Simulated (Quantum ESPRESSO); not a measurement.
## NiH2O2: parallel moments in the primitive cell

Wanted: the size of the moments of NiH2O2 in the parallel state.

Program: Quantum ESPRESSO 7.5. Level of theory: PBE; plane waves with GBRV 1.5 PBE potentials, no spin-orbit coupling. Results are calculated unless marked as measured.

## (1) The structure

Symmetry: P-3m1, No. 164, trigonal system. Conventional cell: a = 3.127 Å, b = 3.127 Å, c = 4.606 Å, α = 90.00°, β = 90.00°, γ = 120.00°. Nearest to Ni lie 6 O at 2.06 Å. Nearest to H lie 1 O at 1.10 Å. Nearest to O lie 1 H at 1.10 Å and 3 Ni at 2.06 Å. Farther neighbours and most contacts between anions are not listed.

The cell comes from the Crystallography Open Database.

## (2) Start 1: ferro +

The signs are those of the starting moments on the seeded atoms, the atoms that are given a moment.

File pw.in:

```
&CONTROL
  calculation = 'scf'
  prefix = 'pwscf'
  outdir = './tmp'
  pseudo_dir = './pseudo'
  disk_io = 'nowf'
/
&SYSTEM
  ibrav = 0
  celldm(1) = 8
  nat = 5
  ntyp = 3
  ecutwfc = 40
  ecutrho = 280
  nbnd = 26
  occupations = 'smearing'
  smearing = 'fd'
  degauss = 0.00367493
  nspin = 2
  starting_magnetization(1) = 0.1111
  starting_magnetization(2) = 0
  starting_magnetization(3) = 0
/
&ELECTRONS
  conv_thr = 1d-08
  electron_maxstep = 150
  mixing_beta = 0.3
/
ATOMIC_SPECIES
Ni     58.6934 ni_pbe_v1.4.uspp.F.UPF
H       1.0080 h_pbe_v1.4.uspp.F.UPF
O      15.9990 o_pbe_v1.2.uspp.F.UPF
CELL_PARAMETERS alat
   0.7385994558100    0.0000000000000    0.0000000000000
  -0.3692997279050    0.6396458919639    0.0000000000000
   0.0000000000000    0.0000000000000    1.0880098162533
ATOMIC_POSITIONS crystal
Ni      0.0000000000    0.0000000000    0.0000000000
H       0.3333333333    0.6666666667    0.4537000000
H       0.6666666667    0.3333333333    0.5463000000
O       0.3333333333    0.6666666667    0.2153000000
O       0.6666666667    0.3333333333    0.7847000000
K_POINTS automatic
8 8 8 0 0 0
```

The run is started by

```console
OMP_NUM_THREADS=1 mpirun -n 2 pw.x -nk 2 -in pw.in > pw.out
```

Output:

```text
Program PWSCF v.7.5 starts

     Message from routine setup:
     using ibrav=0 with symmetry is DISCOURAGED, use correct ibrav instead

     K-points division:     npool     =       2
     Subspace diagonalization in iterative solution of the eigenvalue problem:

     G-vector sticks info
     --------------------
     sticks:   dense  smooth     PW     G-vecs:    dense   smooth      PW
     Sum         673     379    121                20795     8993    1567

     Using Slab Decomposition

     bravais-lattice index     =            0
     lattice parameter (alat)  =       8.0000  a.u.
     unit-cell volume          =     263.1791 (a.u.)^3
     number of atoms/cell      =            5
     number of atomic types    =            3
     number of electrons       =        32.00
     number of Kohn-Sham states=           26
     kinetic-energy cutoff     =      40.0000  Ry
     charge density cutoff     =     280.0000  Ry
     scf convergence threshold =      1.0E-08
     mixing beta               =       0.3000
     number of iterations used =            8  plain     mixing
     Exchange-correlation= SLA  PW   PBE  PBE
                           (   1   4   3   4   0   0   0)

     celldm(1)=   8.000000  celldm(2)=   0.000000  celldm(3)=   0.000000
     celldm(4)=   0.000000  celldm(5)=   0.000000  celldm(6)=   0.000000

     crystal axes: (cart. coord. in units of alat)
               a(1) = (   0.738599   0.000000   0.000000 )
               a(2) = (  -0.369300   0.639646   0.000000 )
               a(3) = (   0.000000   0.000000   1.088010 )

     reciprocal axes: (cart. coord. in units 2 pi/alat)
               b(1) = (  1.353914  0.781683 -0.000000 )
               b(2) = (  0.000000  1.563365  0.000000 )
               b(3) = (  0.000000 -0.000000  0.919109 )

     PseudoPot. # 1 for Ni read from file:
     ni_pbe_v1.4.uspp.F.UPF
     Pseudo is Ultrasoft + core correction, Zval = 18.0
     Generated by new atomic code, or converted to UPF format
     Using radial grid of  865 points,  6 beta functions with:
                l(1) =   0
                l(2) =   0
                l(3) =   1
                l(4) =   1
                l(5) =   2
                l(6) =   2
     Q(r) pseudized with 10 coefficients,  rinner =    0.980   0.980   0.980
                                                       0.980   0.980

     PseudoPot. # 2 for H  read from file:
     h_pbe_v1.4.uspp.F.UPF
     Pseudo is Ultrasoft, Zval =  1.0
     Generated by new atomic code, or converted to UPF format
     Using radial grid of  615 points,  2 beta functions with:
                l(1) =   0
                l(2) =   0
     Q(r) pseudized with  8 coefficients,  rinner =    0.700

     PseudoPot. # 3 for O  read from file:
     o_pbe_v1.2.uspp.F.UPF
     Pseudo is Ultrasoft + core correction, Zval =  6.0
     Generated by new atomic code, or converted to UPF format
     Using radial grid of  737 points,  5 beta functions with:
                l(1) =   0
                l(2) =   0
                l(3) =   1
                l(4) =   1
                l(5) =   2
     Q(r) pseudized with  8 coefficients,  rinner =    0.900   0.900   0.900
                                                       0.900   0.900

     atomic species   valence    mass     pseudopotential
     Ni               18.00    58.69340     Ni( 1.00)
     H                 1.00     1.00800     H ( 1.00)
     O                 6.00    15.99900     O ( 1.00)

     Starting magnetic structure
     atomic species   magnetization
     Ni              0.111
     H               0.000
     O               0.000

     12 Sym. Ops., with inversion, found

   Cartesian axes

     site n.     atom                  positions (alat units)
         1        Ni     tau(   1) = (   0.0000000   0.0000000   0.0000000  )
         2        H      tau(   2) = (  -0.0000000   0.4264306   0.4936301  )
         3        H      tau(   3) = (   0.3692997   0.2132153   0.5943798  )
         4        O      tau(   4) = (  -0.0000000   0.4264306   0.2342485  )
         5        O      tau(   5) = (   0.3692997   0.2132153   0.8537613  )

     number of k points=    65  Fermi-Dirac smearing, width (Ry)=  0.0037
                       cart. coord. in units 2pi/alat
        k(    1) = (   0.0000000   0.0000000   0.0000000), wk =   0.0019531
        k(    2) = (   0.0000000   0.0000000   0.1148887), wk =   0.0039062
        k(    3) = (   0.0000000   0.0000000   0.2297773), wk =   0.0039062
        k(    4) = (   0.0000000   0.0000000   0.3446660), wk =   0.0039062
        k(    5) = (   0.0000000   0.0000000  -0.4595547), wk =   0.0019531
        [... 60 further k-points ...]

     Dense  grid:    20795 G-vectors     FFT dimensions: (  32,  32,  48)

     Smooth grid:     8993 G-vectors     FFT dimensions: (  24,  24,  36)

     Check: negative core charge=   -0.000009
     Generating pointlists ...
     new r_m :   0.2007 (alat units)  1.6056 (a.u.) for type    1
     new r_m :   0.1070 (alat units)  0.8560 (a.u.) for type    2
     new r_m :   0.1070 (alat units)  0.8560 (a.u.) for type    3

     Initial potential from superposition of free atoms

     starting charge      30.0000, renormalised to      32.0000
     Starting wfcs are   23 randomized atomic wfcs +    3 random wfcs

     Self-consistent Calculation

     iteration #  1     ecut=    40.00 Ry     beta= 0.30
     Davidson diagonalization with overlap
     ethr =  1.00E-02,  avg # of iterations =  6.0

     total energy              =    -395.35127308 Ry
     estimated scf accuracy    <      38.65280791 Ry

     total magnetization       =     1.13 Bohr mag/cell
     absolute magnetization    =     1.16 Bohr mag/cell

     iteration #  2     ecut=    40.00 Ry     beta= 0.30
     Davidson diagonalization with overlap
     ethr =  1.00E-02,  avg # of iterations =  3.0

     total energy              =    -410.15645295 Ry
     estimated scf accuracy    <      22.52764272 Ry

     total magnetization       =     0.07 Bohr mag/cell
     absolute magnetization    =     0.10 Bohr mag/cell

     iteration #  3     ecut=    40.00 Ry     beta= 0.30
     Davidson diagonalization with overlap
     ethr =  1.00E-02,  avg # of iterations =  2.0

     total energy              =    -409.47563000 Ry
     estimated scf accuracy    <       5.83616879 Ry

     total magnetization       =     0.11 Bohr mag/cell
     absolute magnetization    =     0.14 Bohr mag/cell

     [... further iterations left out ...]

     iteration # 12     ecut=    40.00 Ry     beta= 0.30
     Davidson diagonalization with overlap
     ethr =  4.90E-08,  avg # of iterations =  1.0

     total energy              =    -410.17501497 Ry
     estimated scf accuracy    <       0.00000488 Ry

     total magnetization       =     2.00 Bohr mag/cell
     absolute magnetization    =     2.05 Bohr mag/cell

     iteration # 13     ecut=    40.00 Ry     beta= 0.30
     Davidson diagonalization with overlap
     ethr =  1.52E-08,  avg # of iterations =  1.5

     total energy              =    -410.17501922 Ry
     estimated scf accuracy    <       0.00000154 Ry

     total magnetization       =     2.00 Bohr mag/cell
     absolute magnetization    =     2.05 Bohr mag/cell

     iteration # 14     ecut=    40.00 Ry     beta= 0.30
     Davidson diagonalization with overlap
     ethr =  4.82E-09,  avg # of iterations =  1.5

     total energy              =    -410.17502134 Ry
     estimated scf accuracy    <       0.00000007 Ry

     total magnetization       =     2.00 Bohr mag/cell
     absolute magnetization    =     2.05 Bohr mag/cell

     iteration # 15     ecut=    40.00 Ry     beta= 0.30
     Davidson diagonalization with overlap
     ethr =  2.22E-10,  avg # of iterations =  1.5

     Magnetic moment per site  (integrated on atomic sphere of radius R)
     atom   1 (R=0.201)  charge= 15.5780  magn=  1.5861
     atom   2 (R=0.107)  charge=  0.4102  magn=  0.0017
     atom   3 (R=0.107)  charge=  0.4102  magn=  0.0017
     atom   4 (R=0.107)  charge=  2.4660  magn=  0.1028
     atom   5 (R=0.107)  charge=  2.4660  magn=  0.1028

     End of self-consistent calculation

     Number of k-points >= 100: set verbosity='high' to print the bands.

     the Fermi energy is     8.0493 ev

!    total energy              =    -410.17502327 Ry
     estimated scf accuracy    <          8.6E-09 Ry
     smearing contrib. (-TS)   =      -0.00000042 Ry
     internal energy E=F+TS    =    -410.17502285 Ry

     The total energy is F=E-TS. E is the sum of the following terms:
     one-electron contribution =    -331.67978135 Ry
     hartree contribution      =     179.95676588 Ry
     xc contribution           =     -51.47856694 Ry
     ewald contribution        =    -206.97344045 Ry

     total magnetization       =     2.00 Bohr mag/cell
     absolute magnetization    =     2.05 Bohr mag/cell

     convergence has been achieved in  15 iterations

=------------------------------------------------------------------------------=
   JOB DONE.
=------------------------------------------------------------------------------=
```

Wall time 32 s (2 MPI ranks of Arm Neoverse V2, shared host); peak memory 0.24 GiB; 64 s of CPU time.

Spin moment in the atom's sphere by atom:

```csv
atom,spin moment in the atom's sphere (μB)
Ni1,1.59
H2,0.00
H3,0.00
O4,0.10
O5,0.10
```

This step gave:

| Item | Value |
| --- | --- |
| smearing term TS | 5.67e-6 eV |
| magnetization | 2 μB |
| absolute magnetization | 2.048 μB |
| final state | ferromagnetic |

Spin density in the ac plane at fractional y = 0.333, with atoms of H and O within 0.2 Å of it.

Ten even steps from '0' (-0.01 e/Å³) to '9' (0.40 e/Å³):
```
0000000000000000
0000000000010000
0000000001222100
0000000014555200
0000000037998410
0000000125656310
0000000012112100
0000000000000000
0000000000000000
0000000000000000
0000000000000000
0000000000000000
0000000000000000
0000000000000000
0000000000000000
0000000000000000
0000000000000000
0000000000000000
0000000000000000
0000000000000000
0000000000000000
0011000000000000
0011000000000000
0000000000000000
```
Columns run along a (3.1 Å), rows up along c (4.6 Å). Atoms in or near the plane, at fractional coordinates: H at (0.67, 0.55), O at (0.67, 0.78).

Valence density in the ac plane at fractional y = 0.333, with atoms of H and O within 0.2 Å of it. It is the smooth field of the valence electrons, not physical close to the nuclei.

Values in e/Å³, 20 rows by 16 columns, each cell a mean:
```
0.3 0.4 0.5 0.5 0.4 0.3 0.3 0.3 0.4 0.6 0.8 0.8 0.7 0.5 0.4 0.3
0.3 0.3 0.3 0.3 0.3 0.3 0.3 0.5 1.0 1.6 2.2 2.3 1.8 1.2 0.7 0.4
0.3 0.2 0.2 0.2 0.2 0.3 0.4 0.9 1.8 3.6 4.9 5.0 4.1 2.3 1.1 0.5
0.3 0.2 0.1 0.1 0.2 0.2 0.5 1.1 2.6 5.4 6.8 6.8 6.2 3.4 1.4 0.6
0.3 0.1 0.1 0.1 0.1 0.2 0.4 1.0 2.4 5.0 6.4 6.5 5.8 3.2 1.4 0.6
0.2 0.1 0.1 0.1 0.1 0.2 0.3 0.7 1.5 2.8 4.1 4.3 3.3 1.9 0.9 0.4
0.1 0.1 0.1 0.1 0.1 0.1 0.2 0.4 0.8 1.5 2.2 2.3 1.8 1.0 0.5 0.3
0.1 0.1 0.0 0.0 0.1 0.1 0.1 0.3 0.5 1.0 1.5 1.6 1.2 0.7 0.3 0.2
0.1 0.1 0.1 0.0 0.1 0.1 0.1 0.2 0.4 0.8 1.4 1.5 0.9 0.5 0.2 0.1
0.1 0.1 0.1 0.1 0.1 0.1 0.1 0.1 0.2 0.5 0.8 0.9 0.6 0.3 0.2 0.1
0.1 0.1 0.1 0.1 0.1 0.1 0.1 0.1 0.1 0.2 0.3 0.3 0.2 0.1 0.1 0.1
0.1 0.1 0.1 0.1 0.1 0.1 0.1 0.1 0.1 0.1 0.1 0.1 0.1 0.1 0.1 0.1
0.1 0.2 0.2 0.2 0.2 0.1 0.1 0.1 0.1 0.1 0.1 0.1 0.1 0.1 0.1 0.1
0.2 0.3 0.3 0.3 0.3 0.2 0.2 0.1 0.1 0.1 0.0 0.0 0.0 0.1 0.1 0.1
0.2 0.4 0.5 0.5 0.4 0.3 0.2 0.1 0.1 0.1 0.0 0.0 0.0 0.1 0.1 0.2
0.3 0.4 0.5 0.6 0.5 0.4 0.2 0.1 0.1 0.1 0.0 0.0 0.1 0.1 0.1 0.2
0.3 0.4 0.5 0.6 0.5 0.4 0.2 0.1 0.1 0.1 0.1 0.0 0.1 0.1 0.1 0.2
0.3 0.4 0.5 0.5 0.4 0.3 0.2 0.2 0.1 0.1 0.1 0.1 0.1 0.1 0.1 0.2
0.3 0.4 0.5 0.5 0.4 0.3 0.2 0.2 0.1 0.1 0.1 0.1 0.1 0.1 0.2 0.2
0.3 0.4 0.5 0.6 0.5 0.3 0.2 0.2 0.2 0.2 0.2 0.2 0.2 0.2 0.2 0.2
```
Columns run along a (3.1 Å), rows up along c (4.6 Å). Atoms in or near the plane, at fractional coordinates: H at (0.67, 0.55), O at (0.67, 0.78).

## (3) Run 2 (no spin polarisation)

Changes to pw.in since step 2:

```diff
@@ -14,3 +14,3 @@
   ecutrho = 280
-  nbnd = 26
+  nbnd = 25
   occupations = 'smearing'
@@ -18,6 +18,2 @@
   degauss = 0.00367493
-  nspin = 2
-  starting_magnetization(1) = 0.1111
-  starting_magnetization(2) = 0
-  starting_magnetization(3) = 0
 /
```

Output:

```text
[banner, memory and clock lines left out]
Program PWSCF v.7.5 starts

     Message from routine setup:
     using ibrav=0 with symmetry is DISCOURAGED, use correct ibrav instead

     bravais-lattice index     =            0
     lattice parameter (alat)  =       8.0000  a.u.
     unit-cell volume          =     263.1791 (a.u.)^3
     number of atoms/cell      =            5
     number of atomic types    =            3
     number of electrons       =        32.00
     number of Kohn-Sham states=           25
     kinetic-energy cutoff     =      40.0000  Ry
     charge density cutoff     =     280.0000  Ry
     scf convergence threshold =      1.0E-08
     mixing beta               =       0.3000
     number of iterations used =            8  plain     mixing
     Exchange-correlation= SLA  PW   PBE  PBE
                           (   1   4   3   4   0   0   0)

     celldm(1)=   8.000000  celldm(2)=   0.000000  celldm(3)=   0.000000
     celldm(4)=   0.000000  celldm(5)=   0.000000  celldm(6)=   0.000000

     crystal axes: (cart. coord. in units of alat)
               a(1) = (   0.738599   0.000000   0.000000 )
               a(2) = (  -0.369300   0.639646   0.000000 )
               a(3) = (   0.000000   0.000000   1.088010 )

     reciprocal axes: (cart. coord. in units 2 pi/alat)
               b(1) = (  1.353914  0.781683 -0.000000 )
               b(2) = (  0.000000  1.563365  0.000000 )
               b(3) = (  0.000000 -0.000000  0.919109 )

     PseudoPot. # 1 for Ni read from file:
     ni_pbe_v1.4.uspp.F.UPF
     Pseudo is Ultrasoft + core correction, Zval = 18.0

     PseudoPot. # 2 for H  read from file:
     h_pbe_v1.4.uspp.F.UPF
     Pseudo is Ultrasoft, Zval =  1.0

     PseudoPot. # 3 for O  read from file:
     o_pbe_v1.2.uspp.F.UPF
     Pseudo is Ultrasoft + core correction, Zval =  6.0

     atomic species   valence    mass     pseudopotential
     Ni               18.00    58.69340     Ni( 1.00)
     H                 1.00     1.00800     H ( 1.00)
     O                 6.00    15.99900     O ( 1.00)

     12 Sym. Ops., with inversion, found

   Cartesian axes

     site n.     atom                  positions (alat units)
         1        Ni     tau(   1) = (   0.0000000   0.0000000   0.0000000  )
         2        H      tau(   2) = (  -0.0000000   0.4264306   0.4936301  )
         3        H      tau(   3) = (   0.3692997   0.2132153   0.5943798  )
         4        O      tau(   4) = (  -0.0000000   0.4264306   0.2342485  )
         5        O      tau(   5) = (   0.3692997   0.2132153   0.8537613  )

     number of k points=    65  Fermi-Dirac smearing, width (Ry)=  0.0037
                       cart. coord. in units 2pi/alat
        k(    1) = (   0.0000000   0.0000000   0.0000000), wk =   0.0039062
        k(    2) = (   0.0000000   0.0000000   0.1148887), wk =   0.0078125
        k(    3) = (   0.0000000   0.0000000   0.2297773), wk =   0.0078125
        k(    4) = (   0.0000000   0.0000000   0.3446660), wk =   0.0078125
        k(    5) = (   0.0000000   0.0000000  -0.4595547), wk =   0.0039062
        [... 60 further k-points ...]

     Dense  grid:    20795 G-vectors     FFT dimensions: (  32,  32,  48)

     Smooth grid:     8993 G-vectors     FFT dimensions: (  24,  24,  36)

     Check: negative core charge=   -0.000009

     Initial potential from superposition of free atoms

     starting charge      30.0000, renormalised to      32.0000
     Starting wfcs are   23 randomized atomic wfcs +    2 random wfcs

     Self-consistent Calculation

     iteration #  1     ecut=    40.00 Ry     beta= 0.30
     Davidson diagonalization with overlap
     ethr =  1.00E-02,  avg # of iterations =  6.2

     total energy              =    -394.96782515 Ry
     estimated scf accuracy    <      39.39728896 Ry

     iteration #  2     ecut=    40.00 Ry     beta= 0.30
     Davidson diagonalization with overlap
     ethr =  1.00E-02,  avg # of iterations =  3.0

     total energy              =    -410.22398241 Ry
     estimated scf accuracy    <      22.90428810 Ry

     [... further iterations left out ...]

     iteration # 14     ecut=    40.00 Ry     beta= 0.30
     Davidson diagonalization with overlap
     ethr =  6.12E-11,  avg # of iterations =  2.0

     total energy              =    -410.13183997 Ry
     estimated scf accuracy    <       0.00000002 Ry

     iteration # 15     ecut=    40.00 Ry     beta= 0.30
     Davidson diagonalization with overlap
     ethr =  5.16E-11,  avg # of iterations =  2.0

     End of self-consistent calculation

     [... lines left out ...]
     the Fermi energy is     8.2287 ev

!    total energy              =    -410.13184018 Ry
     estimated scf accuracy    <          7.3E-10 Ry
     smearing contrib. (-TS)   =      -0.00209501 Ry
     internal energy E=F+TS    =    -410.12974517 Ry

     The total energy is F=E-TS. E is the sum of the following terms:
     one-electron contribution =    -332.15280285 Ry
     hartree contribution      =     180.37051050 Ry
     xc contribution           =     -51.37401237 Ry
     ewald contribution        =    -206.97344045 Ry

     convergence has been achieved in  15 iterations
```

The job ended after 17 s (2 MPI ranks; peak memory 0.2 GiB; 34 s of CPU time).

Numbers from this step:

```yaml
smearing_term_ts: 0.02850 eV
final_state: non-magnetic (no spin polarisation)
```

## (4) Ranking

An order is kept where moments of 0.15 μB or more survive with the typed signs; meshes match where a doubled cell samples the same k points as the first cell.

Orders:

```csv
start,final state,typed order kept,energy over the lowest (meV a seeded atom),largest site moment (μB),net moment (μB a cell of the first run),mesh matched,CPU time (s)
ferro +,ferromagnetic,yes,0,1.586,2,yes,64.31
no spin polarisation,non-magnetic,-,587.5,0,0,yes,33.7
```

## (5) Results

```json
{
  "state found": "ferromagnetic (from ferro +)",
  "largest site moment": "1.59 μB",
  "state without moments": "588 meV a seeded atom higher"
}
```

**Reading.** No opposed start was run, so this says nothing of the order that the crystal takes. No Hubbard term acts here. In such compounds local and semilocal functionals without one often delocalise the d electrons, and can shrink or lose moments and miss the size, sign and order of the couplings.

[Logs and program files are shortened in this print: banners, set-up blocks, solver, clock and traceback lines can be left out without a mark of their own.]

[Logs are printed without paths, hosts, clocks, repeated set-up lines and the standing remarks that a program may print on its own settings, such as how far it seeks lower states.]

[Hosts, paths, dates, database ids (printed as entryN), source tags and the programs' standing remarks are cut or masked in the printed files.]

[Where a cell is said to come from a database of computed structures, the database is the Materials Project.]
